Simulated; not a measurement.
# Calculated records

Lattice dynamics of Ba (Im-3m, 1 atom in the cell). It takes space group Im-3m (No. 229, cubic). The conventional cell has a = 5.018 Å, b = 5.018 Å, c = 5.018 Å, α = 90.00°, β = 90.00°, γ = 90.00°. Nearest to Ba lie 8 Ba at 4.35 Å. The calculation used DFT PBE, scalar-relativistic, plane waves, PAW, with cutoff 420 eV, 12×12×12 k-mesh, 4×4×4 q-mesh, Methfessel-Paxton occupations, smearing width 0.2 eV in one of its runs. The space group after relaxation (within 0.01 Å) is Im-3m and the volume per atom is 63.2 Å³. The electronic character is no gap on this mesh and the lowest mode on the q mesh (acoustic modes at Γ apart) is 18.1 cm⁻¹. The highest frequency on the path or at a solved wavevector is 74.9 cm⁻¹, the zero-point energy per atom is 9.38 meV and the heat capacity at 300 K is 24.8 J/(mol atoms K). The vibrational entropy at 300 K is 62.0 J/(mol atoms K) and the Debye temperature (second moment) is 98 K. The imaginary modes on the 4×4×4 q mesh are none. It took 4 runs, 1.8 min in all on 4 threads of Arm Neoverse V2, shared host (the runs of this entry). The structure is a minimum as far as tested: no mode is imaginary at the 8 irreducible wavevectors of the 4×4×4 mesh, and the softest away from the acoustic zeros lies at 18 cm⁻¹. With no gap, or one that is small against the smearing, the frequencies hang on the k mesh and the smearing, most of all near Kohn anomalies. The database entry behind the starting cell differs from later determinations by our own check (0.1 to 0.3 % short, probably kX units). With no gap, or one that is small against the smearing, the frequencies hang on the k mesh and the smearing, most of all near Kohn anomalies. Spin-orbit coupling is left out, which can matter for the heavy elements here. These are harmonic frequencies at zero temperature: anharmonic shifts, linewidths and thermal expansion are left out.

```xyz
1
Lattice="-2.5091 2.5091 2.5091 2.5091 -2.5091 2.5091 2.5091 2.5091 -2.5091" Properties=species:S:1:pos:R:3 pbc="T T T"
Ba    0.0000    0.0000    0.0000
```

[Logs are printed without paths, hosts, clocks, repeated set-up lines and the standing remarks that a program may print on its own settings, such as how far it seeks lower states.]

[Hosts, paths, dates, database ids (printed as entryN), source tags and the programs' standing remarks are cut or masked in the printed files.]
